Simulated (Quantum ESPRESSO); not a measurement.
# Angle-resolved view of the (211) face of fcc Al (24-atom slab), part 2 of 5

How far below the vacuum do the levels of the (211) face of fcc Al (24-atom slab) lie, and where along the normal do they sit?

Quantum ESPRESSO 7.5; DFT, PBEsol, plane waves, ultrasoft GBRV pseudopotentials, scalar-relativistic.

So far: The starting structure; Relaxation.

## (3) Self-consistent run

The self-consistent run comes first.

scf.in reads:

```
&control
  calculation = 'scf'
  prefix = 'pes'
  outdir = './tmp'
  pseudo_dir = './pp'
  tprnfor = .true.
/
&system
  ibrav = 0
  nat = 24
  ntyp = 1
  ecutwfc = 40.0
  ecutrho = 200.0
  occupations = 'smearing'
  nbnd = 59
  smearing = 'fd'
  degauss = 0.00367
/
&electrons
  conv_thr = 1.4e-07
  mixing_beta = 0.3
  electron_maxstep = 120
  mixing_mode = 'local-TF'
/
ATOMIC_SPECIES
Al 26.9815 al_pbesol_v1.uspp.F.UPF
CELL_PARAMETERS angstrom
 2.863506460 0.000000000 0.000000000
 -5.727012930 7.014130450 0.000000000
 0.000000000 0.000000000 35.012331210
ATOMIC_POSITIONS crystal
Al 0.039921150 0.519960570 0.771050290
Al 0.876582350 0.188291180 0.747734370
Al 0.709766350 0.854883180 0.724804510
Al 0.540564140 0.520282070 0.700484740
Al 0.375854820 0.187927410 0.676873600
Al 0.207713020 0.853856510 0.653416840
Al 0.041783950 0.520891980 0.629923760
Al 0.875000000 0.187500000 0.606242690
Al 0.708333330 0.854166670 0.582633200
Al 0.541666670 0.520833330 0.559023710
Al 0.375000000 0.187500000 0.535414230
Al 0.208333330 0.854166670 0.511804740
Al 0.041666670 0.520833330 0.488195260
Al 0.875000000 0.187500000 0.464585770
Al 0.708333330 0.854166670 0.440976290
Al 0.541666670 0.520833330 0.417366800
Al 0.375000000 0.187500000 0.393757310
Al 0.208215410 0.854107710 0.370076240
Al 0.042286300 0.521143150 0.346583160
Al 0.874145180 0.187072590 0.323126410
Al 0.709436420 0.854718210 0.299515250
Al 0.540234120 0.520117060 0.275195490
Al 0.373417670 0.186708830 0.252265620
Al 0.210078440 0.855039220 0.228949720
K_POINTS automatic
16 16 1 0 0 0
```

The run is started by

```
$ OMP_NUM_THREADS=1 mpirun -n 4 pw.x -nk 4 -in scf.in > scf.out
```

Output:

```text
[banner, memory and clock lines left out]
Program PWSCF v.7.5 starts

          URL

     Message from routine setup:
     using ibrav=0 with symmetry is DISCOURAGED, use correct ibrav instead

     G-vector sticks info

     bravais-lattice index     =            0
     lattice parameter (alat)  =       5.4112  a.u.
     unit-cell volume          =    4745.5837 (a.u.)^3
     number of atoms/cell      =           24
     number of atomic types    =            1
     number of electrons       =        72.00
     number of Kohn-Sham states=           59
     kinetic-energy cutoff     =      40.0000  Ry
     charge density cutoff     =     200.0000  Ry
     scf convergence threshold =      1.4E-07
     mixing beta               =       0.3000
     number of iterations used =            8  local-TF  mixing
     Exchange-correlation= SLA  PW   PSX  PSC
                           (   1   4  10   8   0   0   0)

     celldm(1)=   5.411243  celldm(2)=   0.000000  celldm(3)=   0.000000
     celldm(4)=   0.000000  celldm(5)=   0.000000  celldm(6)=   0.000000

     crystal axes: (cart. coord. in units of alat)
               a(1) = (   1.000000   0.000000   0.000000 )
               a(2) = (  -2.000000   2.449490   0.000000 )
               a(3) = (   0.000000   0.000000  12.227083 )

     reciprocal axes: (cart. coord. in units 2 pi/alat)
               b(1) = (  1.000000  0.816496 -0.000000 )
               b(2) = (  0.000000  0.408248  0.000000 )
               b(3) = (  0.000000 -0.000000  0.081786 )

     PseudoPot. # 1 for Al read from file:
     ./pp/al_pbesol_v1.uspp.F.UPF
     Pseudo is Ultrasoft + core correction, Zval =  3.0
     Generated by new atomic code, or converted to UPF format
     Using radial grid of  893 points,  3 beta functions with:
                l(1) =   0
                l(2) =   1
                l(3) =   2
     Q(r) pseudized with  8 coefficients,  rinner =    0.900   0.900   0.900
                                                       0.900   0.900

     atomic species   valence    mass     pseudopotential
     Al                3.00    26.98150     Al( 1.00)

      2 Sym. Ops. (no inversion) found

   Cartesian axes

     site n.     atom                  positions (alat units)
         1        Al     tau(   1) = (  -1.0000000   1.2736382   9.4276959  )
         2        Al     tau(   2) = (   0.5000000   0.4612174   9.1426102  )
         3        Al     tau(   3) = (  -1.0000000   2.0940278   8.8622449  )
         4        Al     tau(   4) = (  -0.5000000   1.2744257   8.5648851  )
         5        Al     tau(   5) = (  -0.0000000   0.4603263   8.2761897  )
         6        Al     tau(   6) = (  -1.5000000   2.0915130   7.9893819  )
         7        Al     tau(   7) = (  -1.0000000   1.2759197   7.7021301  )
         8        Al     tau(   8) = (   0.5000000   0.4592794   7.4125797  )
         9        Al     tau(   9) = (  -1.0000000   2.0922727   7.1239045  )
        10        Al     tau(  10) = (  -0.5000000   1.2757760   6.8352293  )
        11        Al     tau(  11) = (  -0.0000000   0.4592794   6.5465542  )
        12        Al     tau(  12) = (  -1.5000000   2.0922727   6.2578790  )
        13        Al     tau(  13) = (  -1.0000000   1.2757760   5.9692040  )
        14        Al     tau(  14) = (   0.5000000   0.4592794   5.6805288  )
        15        Al     tau(  15) = (  -1.0000000   2.0922727   5.3918537  )
        16        Al     tau(  16) = (  -0.5000000   1.2757760   5.1031785  )
        17        Al     tau(  17) = (  -0.0000000   0.4592794   4.8145033  )
        18        Al     tau(  18) = (  -1.5000000   2.0921283   4.5249529  )
        19        Al     tau(  19) = (  -1.0000000   1.2765349   4.2377011  )
        20        Al     tau(  20) = (   0.5000000   0.4582324   3.9508934  )
        21        Al     tau(  21) = (  -1.0000000   2.0936237   3.6621978  )
        22        Al     tau(  22) = (  -0.5000000   1.2740215   3.3648381  )
        23        Al     tau(  23) = (   0.0000000   0.4573414   3.0844727  )
        24        Al     tau(  24) = (  -1.5000000   2.0944100   2.7993872  )

     number of k points=    81  Fermi-Dirac smearing, width (Ry)=  0.0037
                       cart. coord. in units 2pi/alat
        k(    1) = (   0.0000000   0.0000000   0.0000000), wk =   0.0078125
        k(    2) = (   0.0000000   0.0255155   0.0000000), wk =   0.0156250
        k(    3) = (   0.0000000   0.0510310   0.0000000), wk =   0.0156250
        k(    4) = (   0.0000000   0.0765465   0.0000000), wk =   0.0156250
        k(    5) = (   0.0000000   0.1020621   0.0000000), wk =   0.0156250
        k(    6) = (   0.0000000   0.1275776   0.0000000), wk =   0.0156250
        k(    7) = (   0.0000000   0.1530931   0.0000000), wk =   0.0156250
        k(    8) = (   0.0000000   0.1786086   0.0000000), wk =   0.0156250
        k(    9) = (   0.0000000  -0.2041241   0.0000000), wk =   0.0078125
        k(   10) = (   0.0625000   0.0510310   0.0000000), wk =   0.0312500
        k(   11) = (   0.0625000   0.0765465   0.0000000), wk =   0.0312500
        k(   12) = (   0.0625000   0.1020621   0.0000000), wk =   0.0312500
        k(   13) = (   0.0625000   0.1275776   0.0000000), wk =   0.0312500
        k(   14) = (   0.0625000   0.1530931   0.0000000), wk =   0.0312500
        k(   15) = (   0.0625000   0.1786086   0.0000000), wk =   0.0312500
        k(   16) = (   0.0625000   0.2041241   0.0000000), wk =   0.0156250
[...]
k(   74) = (  -0.5000000  -0.3827327   0.0000000), wk =   0.0156250
        k(   75) = (  -0.5000000  -0.3572172   0.0000000), wk =   0.0156250
        k(   76) = (  -0.5000000  -0.3317017   0.0000000), wk =   0.0156250
        k(   77) = (  -0.5000000  -0.3061862   0.0000000), wk =   0.0156250
        k(   78) = (  -0.5000000  -0.2806707   0.0000000), wk =   0.0156250
        k(   79) = (  -0.5000000  -0.2551552   0.0000000), wk =   0.0156250
        k(   80) = (  -0.5000000  -0.2296396   0.0000000), wk =   0.0156250
        k(   81) = (  -0.5000000  -0.6123724   0.0000000), wk =   0.0078125

     Dense  grid:   226607 G-vectors     FFT dimensions: (  25,  80, 300)

     Smooth grid:   162083 G-vectors     FFT dimensions: (  24,  72, 270)

     Initial potential from superposition of free atoms

     starting charge      71.9435, renormalised to      72.0000

     negative rho (up, down):  4.633E-04 0.000E+00
     Starting wfcs are   96 randomized atomic wfcs

     per-process dynamical memory:   583.5 Mb

     Self-consistent Calculation

     iteration #  1     ecut=    40.00 Ry     beta= 0.30
[...]
-5.0557  -5.0369  -4.7895  -4.5936  -4.3569  -4.2780  -3.8081  -3.6816
    -3.3029  -2.9257  -2.7693  -2.2876  -1.7889  -1.6593  -1.1680  -0.6826
    -0.4580   0.1078   0.5145   0.7973   1.3237   2.1480   2.2274   2.5136
     2.7012   2.7830   3.1817   3.4820   3.5827   3.8472   3.9187   4.1194
     4.3039   4.5543   4.5787   4.8948   5.1113   5.4197   5.4929   5.7412
     6.0384   6.2428   6.4803   6.5129   6.7363   6.9018   7.0174   7.3316
     7.5716   7.7644   7.7863

          k = 0.0000 0.0510 0.0000 ( 20341 PWs)   bands (ev):

    -8.3600  -8.0907  -7.6432  -7.0400  -6.3011  -6.1192  -5.8452  -5.5065
    -5.3084  -4.8436  -4.6416  -4.4288  -4.3070  -4.0704  -3.9428  -3.3296
[...]
7.5288   7.6875   8.0867

          k = 0.0000 0.0765 0.0000 ( 20371 PWs)   bands (ev):

[...]
7.5544   7.8515   8.1133

          k = 0.0000 0.1021 0.0000 ( 20351 PWs)   bands (ev):

[...]
7.8792   8.0729   8.1045

          k = 0.0000 0.1276 0.0000 ( 20343 PWs)   bands (ev):

[...]
7.7433   8.1403   8.2880

          k = 0.0000 0.1531 0.0000 ( 20324 PWs)   bands (ev):

[...]
8.0419   8.1196   8.3257

          k = 0.0000 0.1786 0.0000 ( 20332 PWs)   bands (ev):

[...]
8.2045   8.4660   8.6357

          k = 0.0000-0.2041 0.0000 ( 20338 PWs)   bands (ev):

[...]
8.5342   8.5866   8.9865

          k = 0.0625 0.0510 0.0000 ( 20377 PWs)   bands (ev):

[...]
7.3673   7.4486   7.5469

          k = 0.0625 0.0765 0.0000 ( 20360 PWs)   bands (ev):

[...]
7.3874   7.4401   7.6602

          k = 0.0625 0.1021 0.0000 ( 20326 PWs)   bands (ev):

[...]
7.4238   7.4797   7.7214

          k = 0.0625 0.1276 0.0000 ( 20348 PWs)   bands (ev):

[...]
7.5681   7.6586   7.7727

          k = 0.0625 0.1531 0.0000 ( 20333 PWs)   bands (ev):

[...]
7.7263   7.8203   7.9186

          k = 0.0625 0.1786 0.0000 ( 20357 PWs)   bands (ev):

[...]
7.8259   7.8935   7.9607

          k = 0.0625 0.2041 0.0000 ( 20340 PWs)   bands (ev):

[...]
7.8027   7.8255   7.9030

          k = 0.0625-0.0255 0.0000 ( 20362 PWs)   bands (ev):

[...]
k = 0.0625 0.0000 0.0000 ( 20381 PWs)   bands (ev):

[...]
k = 0.1250-0.0765 0.0000 ( 20361 PWs)   bands (ev):

[...]
k = 0.1250-0.0510 0.0000 ( 20376 PWs)   bands (ev):

[...]
k = 0.1250-0.0255 0.0000 ( 20353 PWs)   bands (ev):

[...]
k = 0.1875-0.0510 0.0000 ( 20331 PWs)   bands (ev):

[...]
k = 0.1875-0.0255 0.0000 ( 20354 PWs)   bands (ev):

[...]
k = 0.4375 0.3827 0.0000 ( 20157 PWs)   bands (ev):

[...]
k = 0.4375 0.4082 0.0000 ( 20179 PWs)   bands (ev):

[...]
k = 0.4375 0.4848 0.0000 ( 20144 PWs)   bands (ev):

[...]
k = 0.4375 0.5103 0.0000 ( 20165 PWs)   bands (ev):

[...]
k = 0.4375 0.5358 0.0000 ( 20151 PWs)   bands (ev):

[...]
k = 0.4375 0.1531 0.0000 ( 20174 PWs)   bands (ev):

[...]
k = 0.4375 0.1786 0.0000 ( 20176 PWs)   bands (ev):

[...]
k = 0.4375 0.2041 0.0000 ( 20188 PWs)   bands (ev):

[...]
k =-0.5000-0.4082 0.0000 ( 20162 PWs)   bands (ev):

[...]
k =-0.5000-0.3827 0.0000 ( 20166 PWs)   bands (ev):

[...]
5.5519   5.5519   6.3450

          k =-0.5000-0.3572 0.0000 ( 20158 PWs)   bands (ev):

[...]
5.7070   5.7072   6.0791

          k =-0.5000-0.3317 0.0000 ( 20166 PWs)   bands (ev):

[...]
5.5858   5.5860   5.7706

          k =-0.5000-0.3062 0.0000 ( 20140 PWs)   bands (ev):

[...]
5.2617   5.2621   5.3583

          k =-0.5000-0.2807 0.0000 ( 20154 PWs)   bands (ev):

[...]
4.9856   4.9859   5.1342

          k =-0.5000-0.2552 0.0000 ( 20146 PWs)   bands (ev):

[...]
4.8345   4.8346   4.9653

          k =-0.5000-0.2296 0.0000 ( 20146 PWs)   bands (ev):

[...]
3.8154   3.8154   3.9646   3.9646   4.2887   4.2887   4.4419   4.4419
     4.7343   4.7343   4.9280

          k =-0.5000-0.6124 0.0000 ( 20128 PWs)   bands (ev):

    -3.2354  -3.2354  -3.2284  -3.2284  -2.9860  -2.9860  -2.9640  -2.9640
    -2.5652  -2.5652  -2.5237  -2.5237  -1.9984  -1.9984  -1.9133  -1.9132
    -1.2935  -1.2935  -1.1588  -1.1588  -0.4402  -0.4401  -0.2755  -0.2755
     0.5324   0.5324   0.7350   0.7350   1.5230   1.5230   1.8073   1.8073
     2.1995   2.1995   2.5164   2.5164   2.8478   2.8478   2.9594   2.9594
     3.0436   3.0436   3.2015   3.2015   3.3763   3.3763   3.4552   3.4553
     3.6993   3.6993   4.0441   4.0441   4.1816   4.1816   4.3385   4.3385
     4.7268   4.7271   4.9484

     the Fermi energy is     2.6131 ev

!    total energy              =    -159.73728048 Ry
     estimated scf accuracy    <       0.00000012 Ry
     smearing contrib. (-TS)   =      -0.00618491 Ry
     internal energy E=F+TS    =    -159.73109557 Ry

     The total energy is F=E-TS. E is the sum of the following terms:
     one-electron contribution =   -1793.22825386 Ry
     hartree contribution      =     918.78143179 Ry
     xc contribution           =    -101.40164466 Ry
     ewald contribution        =     816.11737116 Ry

     convergence has been achieved in  17 iterations

     negative rho (up, down):  5.950E-04 0.000E+00

     Forces acting on atoms (cartesian axes, Ry/au):

     atom    1 type  1   force =     0.00000000   -0.00270724   -0.00726800
     atom    2 type  1   force =     0.00000000    0.00149335   -0.00273653
     atom    3 type  1   force =     0.00000000    0.00253608    0.00649667
     atom    4 type  1   force =     0.00000000   -0.00075482   -0.00410096
     atom    5 type  1   force =     0.00000000    0.00044236   -0.00236845
     atom    6 type  1   force =     0.00000000   -0.00048020    0.00192135
     atom    7 type  1   force =     0.00000000   -0.00010249    0.00134744
     atom    8 type  1   force =     0.00000000   -0.00029193   -0.00013438
     atom    9 type  1   force =     0.00000000   -0.00130830   -0.00110100
     atom   10 type  1   force =     0.00000000    0.00032262   -0.00007357
     atom   11 type  1   force =     0.00000000   -0.00053215   -0.00031445
     atom   12 type  1   force =     0.00000000    0.00008529   -0.00029850
     atom   13 type  1   force =     0.00000000   -0.00008622    0.00029857
     atom   14 type  1   force =     0.00000000    0.00053205    0.00031425
     atom   15 type  1   force =     0.00000000   -0.00032157    0.00007369
     atom   16 type  1   force =     0.00000000    0.00130934    0.00110093
     atom   17 type  1   force =     0.00000000    0.00029177    0.00013466
     atom   18 type  1   force =     0.00000000    0.00010155   -0.00134745
     atom   19 type  1   force =     0.00000000    0.00047933   -0.00192150
     atom   20 type  1   force =     0.00000000   -0.00044231    0.00236844
     atom   21 type  1   force =     0.00000000    0.00075537    0.00410101
     atom   22 type  1   force =     0.00000000   -0.00253581   -0.00649657
     atom   23 type  1   force =     0.00000000   -0.00149314    0.00273632
     atom   24 type  1   force =     0.00000000    0.00270705    0.00726805

     Total force =     0.017382     Total SCF correction =     0.000513

     XML data file, charge density, pseudopotentials, collected wavefunctions

                                        0.00s GPU  (    2541 calls)
```

Wall time 19 min (4 MPI ranks of Arm Neoverse V2, shared host); 77 min of CPU time.

Numbers from this step:

```
free energy  : -2173.3364 eV
Fermi energy : 2.613 eV
```

## (4) Planar potential and vacuum level

pp.x writes the bare plus Hartree potential and average.x takes its planar mean, whose flat part in the vacuum is the vacuum level.

pp.in reads:

```
&inputpp
  prefix = 'pes'
  outdir = './tmp'
  filplot = 'v.dat'
  plot_num = 11
/
```

average.in reads:

```
1
v.dat
1.0
400
3
3.779
```

The run is started by

```
$ OMP_NUM_THREADS=1 pp.x -in pp.in > pp.out
$ OMP_NUM_THREADS=1 average.x < average.in > average.out
```

Output:

```text
[banner, memory and clock lines left out]
Program POST-PROC v.7.5 starts

          URL

     ./tmp/pes.save/

     IMPORTANT: XC functional enforced from input :
     Exchange-correlation= PBESOL
                           (   1   4  10   8   0   0   0)
     Any further DFT definition will be discarded
     Please, verify this is what you really want

     G-vector sticks info

     negative rho (up, down):  5.950E-04 0.000E+00

     Calling punch_plot, plot_num =  11
     Writing data to file  v.dat
     Message from routine chdens:
     namelist plot not found or invalid, exiting
```

Run time: 2.1 s. Hardware: 1 MPI rank.

Numbers from this step:

```
work function, upper face : 4.220 eV
work function, lower face : 4.220 eV
```

From the Fermi level. The planar mean, electrostatic potential by z:

| z (Å) | planar mean, electrostatic potential (eV) |
| --- | --- |
| 0 | 4.22 |
| 1 | 4.22 |
| 2 | 4.22 |
| 3 | 4.22 |
| 4 | 4.22 |
| 5 | 4.21 |
| 6 | 4.07 |
| 7 | 2.56 |
| 8 | -4.53 |
| 9 | -6.69 |
| 10 | -6.44 |
| 11 | -6.58 |
| 12 | -6.63 |
| 13 | -6.56 |
| 14 | -6.60 |
| 15 | -6.60 |
| 16 | -6.60 |
| 17 | -6.56 |
| 18 | -6.56 |
| 19 | -6.60 |
| 20 | -6.60 |
| 21 | -6.60 |
| 22 | -6.56 |
| 23 | -6.63 |
| 24 | -6.58 |
| 25 | -6.43 |
| 26 | -6.70 |
| 27 | -4.60 |
| 28 | 2.51 |
| 29 | 4.07 |
| 30 | 4.21 |
| 31 | 4.22 |
| 32 | 4.22 |
| 33 | 4.22 |
| 34 | 4.22 |

[end of part 2 of 5]

[Logs are printed without paths, hosts, clocks, repeated set-up lines and the standing remarks that a program may print on its own settings, such as how far it seeks lower states.]

[Hosts, paths, dates, database ids (printed as entryN), source tags and the programs' standing remarks are cut or masked in the printed files.]

[Maps of the electrostatic potential energy from the unnamed code leave out the sawtooth potential of an applied field or a dipole correction, so their vacuum need not be flat; work functions include it.]
